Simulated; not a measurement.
# Cl_As in BAs (F-43m), charge +2, part 2 of 2

Aim: the structure, spin and electronic states of Cl_As in BAs (F-43m) with charge +2. The model is a cell of 64 host atoms with 1 As taken out and 1 Cl put in.

Plane-wave PAW DFT, PBE; relaxation and single points of a defect supercell at fixed charge in a uniform background.

So far: Set-up; Relaxing the atoms, PBE.

**3. Levels and charges at this geometry**

Level of this step: plane-wave PAW DFT, PBE; single point of a charged defect supercell on the structure relaxed with PBE; PAW set soft_1.

The relaxed structure is kept and the sampling changed to a 2×2×2 shifted mesh. This run also reports how far each state near the gap is spread.

The sampling is now a 2×2×2 shifted mesh.

Input file qp2.point/input.yaml:

```yaml
crystal:
  checkpoint: "../qp2.relax_smeared.run"
  host: checkpoint
total_charge: 2
basis:
  ecutwfc: 420
  xc_grid: 2
hamiltonian:
  xc: pbe
  pseudopotentials: { kind: paw, paw: { folder: soft_1 } }
kpoints:
  mp_grid: { grid: [2, 2, 2], shift: [0.5, 0.5, 0.5] }
scf:
  occupations: { method: fermi_dirac, width: 0.01 }
  max_iter: 80
output:
  forces: true
  eigenvalues: true
  charged_corrections:
    epsilon: 9.86
    static_epsilon: 9.94
    defect_position: [0.375, 0.375, 0.375]
  eigenstates: { localisation: true }
  populations: true
  band_densities: [{ bands: [v1, v1] }, { bands: [c1, c1] }]
  write_density: true
  write_potential: true
  volumetric_format: npy
checkpoint:
  read: "../qp2.relax_smeared.run"
  write: "../qp2.point.run"
  compress: false
  write_wavefunctions: false
  write_every: 100000
```

Run with:

```
> dft run input.yaml --threads 4 --pin off --max-ram 7536MiB --backend cpu --events-out ev --progress --plain --runs-dir out
```

Numbers of over 12 decimals in the logs are rounded to 6 here.

The program printed:

```text
[...]
crystal.checkpoint: the structure is that of <dir>, a `relax` run, at its step 10: its result, under pbe at a charge of 2 e; 64 atoms read, 0 with a starting moment; crystal.structure_sha256 for this input is
[...]
Crystal: 64 atoms, lattice volume = 889.892 Å³
Basis set: ecut = 420 eV, 17365 PW (Γ), exchange–correlation on 144×144×144 points (8 copies of the dense FFT grid, shifted against one another)
Bands: 347, of which v1, the nominal top of the filled ones, is band 283 counted from 1 (282 counted from 0)
Symmetry: 1 space group operations
[...]
k-points: 4 of 8 (time reversal used)
[...]
SCF iter   8: F=-156628.607615 eV  HF=-156628.607615 eV  |F-HF|=2.35e-8  |Δ(HF+E_count)|=   2.82e-7  Δρ=1.47e-6  dr2=2.12e-8  ethr=1.77e-11  ⟨swp⟩=9.0  Hψ=8548  notcnv=0
SCF 1 converged in 8 iterations: F = -156628.607615 eV  dr2 = 2.12e-8
[...]
SCF converged after 8 iterations
Free energy (F): -156628.607615 eV
[...]
Internal energy: -156628.607615 eV  (E = F + TS)
E sigma→0 (E₀):  -156628.607615 eV
Fermi energy:    10.257524 eV
[...]
--- Forces (eV/Å), atoms counted from 1 ---
  atom   1  B     -0.04525360     0.00785142     0.04392747
  atom   2  B     -0.00922550     0.04053871    -0.00397776
  [... 2 atoms left out ...]
  atom   5  As    -0.00282430     0.13710863     0.00260854
  atom   6  As    -0.17268060    -0.15904496     0.13101190
  atom   7  As    -0.13040353    -0.16032252     0.17215677
  atom   8  Cl     0.00145266    -0.66952766     0.00186286
  [... 3 atoms left out ...]
  atom  12  B     -0.02943943    -0.03281521     0.02630105
  [... 6 atoms left out ...]
  atom  19  B      0.16963497     0.28206909     0.16592501
  [... 14 atoms left out ...]
  atom  34  B     -0.16653459     0.28377806    -0.16916325
  [... 3 atoms left out ...]
  atom  38  As     0.17106211    -0.15979418    -0.13276090
  [... 14 atoms left out ...]
  atom  53  As     0.00303139     0.13622490    -0.00342016
  [... 3 atoms left out ...]
  atom  57  B      0.02510680    -0.03249791    -0.02748324
  [... 7 atoms left out ...]
  max |Σ_I F_I| component: 6.58e-5 eV/Å
--- Charged-cell corrections in eV (Makov–Payne, q = +2.000 e, ε = 9.860 of the electrons, 9.940 with the ions) ---
[...]
E_corr1          = +0.861584  (monopole, q²α_M/2εL)
  F Makov-Payne    = n/a  (the rows are of the electrons' constant alone; dft place-levels tells what screens the charge)
[...]
--- Band table (eV) ---
[...]
[... further k-points left out ...]
--- Löwdin populations: 64 sites ---
  site symbol       q [e]
     0      B      3.5661
     1      B      3.5726
  [... 2 atoms left out ...]
     4     As     14.3542
     5     As     14.3363
     6     As     14.3362
     7     Cl      6.7282
  [... 3 atoms left out ...]
    11      B      3.4049
  [... 6 atoms left out ...]
    18      B      3.3429
  [... 14 atoms left out ...]
    33      B      3.3429
  [... 3 atoms left out ...]
    37     As     14.3364
  [... 14 atoms left out ...]
    52     As     14.3542
  [... 3 atoms left out ...]
    56      B      3.4049
  [... 7 atoms left out ...]
  spilling = 0.002208 (of n_electrons = 566.000000)
--- Band densities, each state counted as filled ---
  window                                       electrons  max residual (eV)  cut levels
  bands: [v1, v1]                               2.000000            7.8e-10           0
  bands: [c1, c1]                               2.000000             2.2e-4           0
```

Elapsed: 2 min, on 4 threads of Arm Neoverse V1, shared host; peak memory 5.1 GiB; 7.9 min of CPU time.

The column dr2 measures how far the density is from self-consistency, as an energy; F and HF (Harris–Foulkes) agree once it is small.

Under PBE at a 2×2×2 shifted mesh the largest force component on this structure is 0.67 eV/Å, so it isn't at rest in these settings.

From eigenstates.tsv, first k-point; energies on the run's zero. The participation number counts the atoms that a state is spread over, of 64; bands count from 0.

```csv
spin,band,energy (eV),occupation,participation,largest share on,share
both,277,8.679,2.00,51.5,B9,0.04
both,278,9.053,2.00,48.5,As64,0.04
both,279,9.074,2.00,48.8,B52,0.05
both,280,9.128,2.00,52.9,B9,0.03
both,281,9.759,2.00,60.5,B4,0.03
both,282,9.766,2.00,61.0,B57,0.02
both,283,10.738,0.00,9.5,B34,0.22
both,284,11.269,0.00,8.4,B19,0.23
both,285,11.990,0.00,48.1,B57,0.06
both,286,12.069,0.00,46.5,B57,0.07
both,287,12.090,0.00,58.9,B58,0.03
```

Under PBE at the first k-point of a 2×2×2 shifted mesh, the highest filled state is spread over 61 of 64 atoms, and the lowest empty one, 0.97 eV above it, is spread over 9 of 64 atoms.

Löwdin populations of the atoms near the centre, and their excess over far atoms of the same element, which can also hold differences between inequivalent host sites (the log counts sites from 0):

```csv
atom,distance from the centre (Å),electrons,excess
Cl8,0.34,6.728,-
B12,2.21,3.405,-0.159
B57,2.21,3.405,-0.159
B34,2.51,3.343,-0.221
B19,2.51,3.343,-0.221
As5,3.37,14.354,0.009
As53,3.38,14.354,0.009
As7,3.42,14.336,-0.009
```

Smooth density of the highest filled band in the ac plane at fractional y = 0.375, through the centre, with atoms of As and Cl within 0.45 Å of it.

Values in units of 1e-3 Å⁻³, 13 rows by 16 columns, each cell a mean:
```
0.7 0.3 0.4 0.7 1.6 3.6 3.8 2.4 0.8 0.5 0.2 0.5 1.3 2.3 2.4 1.8
0.9 0.1 0.0 0.6 3.1 2.9 1.8 3.9 1.2 0.1 0.1 0.5 2.4 2.4 1.5 3.2
1.2 0.4 0.3 0.8 3.8 5.3 5.0 5.0 1.5 0.3 0.4 0.7 3.0 4.0 3.8 4.0
1.1 2.2 2.7 1.6 1.2 1.3 1.2 1.3 1.2 2.5 2.5 1.4 1.1 1.0 0.9 1.1
2.2 2.1 1.8 3.0 0.7 0.1 0.0 0.4 2.2 2.6 1.5 2.7 0.8 0.1 0.0 0.3
3.7 4.5 3.4 3.7 1.0 0.2 0.2 0.5 2.7 3.7 3.9 4.8 1.4 0.2 0.2 0.6
1.7 2.0 1.6 1.4 0.9 2.7 2.9 1.4 1.1 1.5 1.9 2.1 1.2 1.8 2.0 1.2
0.8 0.2 0.1 0.1 2.3 6.7 5.9 4.5 0.3 0.1 0.1 0.5 2.4 3.0 2.3 3.3
1.5 0.1 0.1 0.2 0.7 3.5 4.3 1.5 0.2 0.2 0.1 0.7 4.3 4.5 3.4 5.6
1.1 0.8 1.1 1.3 0.8 0.2 0.2 0.5 1.2 1.2 0.9 0.8 2.5 3.1 2.9 3.2
1.6 2.7 2.0 2.5 1.3 0.3 0.2 0.9 2.3 2.3 2.3 2.3 0.8 0.4 0.3 0.6
1.9 1.9 1.9 3.7 1.3 0.2 0.1 0.7 3.0 2.8 1.4 2.4 0.6 0.1 0.1 0.3
1.2 1.8 3.0 3.3 1.1 0.7 0.8 0.7 2.5 3.4 2.0 1.5 0.6 0.5 0.5 0.5
```
Columns run along a (9.6 Å), rows up along c (9.6 Å). Atoms in or near the plane, at fractional coordinates: As at (0.12, 0.12), Cl at (0.38, 0.41), As at (0.12, 0.63), As at (0.38, 0.87), As at (0.63, 0.12), As at (0.88, 0.38), As at (0.63, 0.63), As at (0.88, 0.88).

Smooth density of the lowest empty band in the ac plane at fractional y = 0.375, through the centre, with atoms of As and Cl within 0.45 Å of it.

Values in units of 1e-2 Å⁻³, 13 rows by 16 columns, each cell a mean:
```
0.2 0.3 0.1 0.0 0.0 0.0 0.1 0.0 0.0 0.1 0.3 0.3 0.1 0.5 0.6 0.2
0.1 0.1 0.0 0.0 0.0 0.0 0.0 0.0 0.0 0.0 0.1 0.1 0.2 0.2 0.1 0.3
0.2 0.1 0.0 0.0 0.0 0.0 0.0 0.0 0.0 0.0 0.0 0.1 0.3 0.2 0.2 0.3
0.2 0.1 0.0 0.0 0.0 0.0 0.0 0.0 0.0 0.0 0.0 0.1 0.2 0.2 0.1 0.2
0.1 0.1 0.1 0.0 0.1 0.1 0.1 0.1 0.0 0.1 0.1 0.1 0.1 0.1 0.1 0.1
0.1 0.1 0.1 0.2 0.4 0.3 0.3 0.4 0.3 0.1 0.1 0.1 0.1 0.0 0.0 0.0
0.0 0.0 0.1 0.4 0.4 0.4 0.4 0.4 0.4 0.2 0.0 0.0 0.0 0.0 0.0 0.0
0.0 0.0 0.2 0.2 0.4 2.7 2.8 1.1 0.2 0.2 0.1 0.0 0.0 0.0 0.0 0.0
0.0 0.0 0.3 0.6 0.4 2.3 3.1 0.6 0.5 0.4 0.1 0.0 0.0 0.0 0.0 0.0
0.0 0.0 0.3 1.2 1.3 0.6 0.5 1.1 1.4 0.6 0.1 0.0 0.0 0.0 0.0 0.0
0.0 0.1 0.2 0.6 1.0 0.8 0.8 0.9 0.8 0.3 0.1 0.0 0.0 0.0 0.0 0.0
0.5 0.5 0.3 0.1 0.1 0.2 0.2 0.2 0.1 0.2 0.6 0.5 0.3 0.1 0.0 0.2
0.9 0.9 0.3 0.0 0.0 0.0 0.0 0.0 0.0 0.1 0.7 1.0 0.4 0.1 0.1 0.2
```
Columns run along a (9.6 Å), rows up along c (9.6 Å). Atoms in or near the plane, at fractional coordinates: As at (0.12, 0.12), Cl at (0.38, 0.41), As at (0.12, 0.63), As at (0.38, 0.87), As at (0.63, 0.12), As at (0.88, 0.38), As at (0.63, 0.63), As at (0.88, 0.88).

Valence density in the ac plane at fractional y = 0.375, through the centre, with atoms of As and Cl within 0.45 Å of it. It is the smooth field of the valence electrons, not physical close to the nuclei.

Values in e/Å³, 13 rows by 16 columns, each cell a mean:
```
 0  0  0  0  0  1  2  0  0  0  0  0  0  1  2  0
 0  0  0  0  0 11 19  1  0  0  0  0  0 10 19  1
 0  0  0  0  0  1  2  0  0  0  0  0  0  1  2  0
 0  1  1  0  0  0  0  0  0  1  1  0  0  0  0  0
 1 11 17  1  0  0  0  0  0  9 19  1  0  0  0  0
 0  3  4  1  0  0  0  0  0  2  4  1  0  0  0  0
 0  0  0  0  0  1  1  0  0  0  0  0  0  0  0  0
 0  0  0  0  1  1  1  1  0  0  0  0  0  6 12  1
 0  0  0  0  0  1  1  0  0  0  0  0  0  6 11  1
 0  0  0  0  0  0  0  0  0  0  0  0  0  0  0  0
 0  3  5  1  0  0  0  0  0  3  5  1  0  0  0  0
 0 10 17  1  0  0  0  0  0  9 17  1  0  0  0  0
 0  1  1  0  0  0  0  0  0  1  1  0  0  0  0  0
```
Columns run along a (9.6 Å), rows up along c (9.6 Å). Atoms in or near the plane, at fractional coordinates: As at (0.12, 0.12), Cl at (0.38, 0.41), As at (0.12, 0.63), As at (0.38, 0.87), As at (0.63, 0.12), As at (0.88, 0.38), As at (0.63, 0.63), As at (0.88, 0.88).

From the caveats of place-levels on the PBE run of this state at a 2×2×2 shifted mesh, each cut to its opening words:

- charge +2: it parts from the run at its places by a charge that spreads by about 2.2 Å along one vector (1.7 Å or more is wide), by its potential at epsilon 9.86, taken [...]
- charge +2: the host's ions (past the first shell or, of a walk that freed a part, those that it held) aren't shown at rest: they stand up to 0.051 Å off their sites, 4.50 [...]
- charge +2: its displacements don't fall off away from the defect: farther atoms stand 0.013 Å off the host's places

**4. Outcome**

- charge: +2
- total moment: none, the run has no spin polarisation
- energy gained in the first finished relaxation of this state as set up: 1.57 eV, from the randomly displaced start
- largest displacement from the ideal sites: 0.42 Å
- neighbours of Cl8: B 2.02, B 2.02, B 2.72, B 2.72, As 3.22, As 3.22, As 3.22, As 3.22 Å
- move of Cl8 off its site: 0.34 Å
- highest filled state at the first k-point: spread over 61 of 64 atoms
- lowest empty state at the first k-point: 0.97 eV above it, spread over 9 of 64 atoms

At charge +2 the cell relaxes by 1.57 eV from its start (a figure that depends in part on that start) in its first finished relaxation; after the last one (PBE) atoms stand up to 0.42 Å from the ideal sites; at the first k-point the highest filled state is spread over 61 of 64 atoms and the lowest empty one lies 0.97 eV above it. place-levels (PBE) holds charge +2 at 0 μB (lowest) and 2 μB (0.84 eV over the lowest). The energy fell by 1.573 eV from the randomly displaced start; against the sites as typed, B34 ends farthest off, by 0.42 Å, once the mean shift is taken out. Against a neutral run at the same places, place-levels reads the difference in charge as wide (2.21 Å where it is widest against the cell, wide from 1.67 Å); the carrier so read can be that of either run. Limits: PBE makes the gap too small and tends to spread out bound carriers; force components of up to 0.67 eV/Å remain in a run at the final settings.

[Logs are printed without paths, hosts, clocks, repeated set-up lines and the standing remarks that a program may print on its own settings, such as how far it seeks lower states.]

[Hosts, paths, dates, database ids (printed as entryN), source tags and the programs' standing remarks are cut or masked in the printed files.]

[A defect's name tells the site on which it was built; relaxed atoms can leave that site.]

[For some hosts the program warned that the k-mesh of the response run may be too coarse for force constants and the static dielectric constant; such warnings are not shown here.]
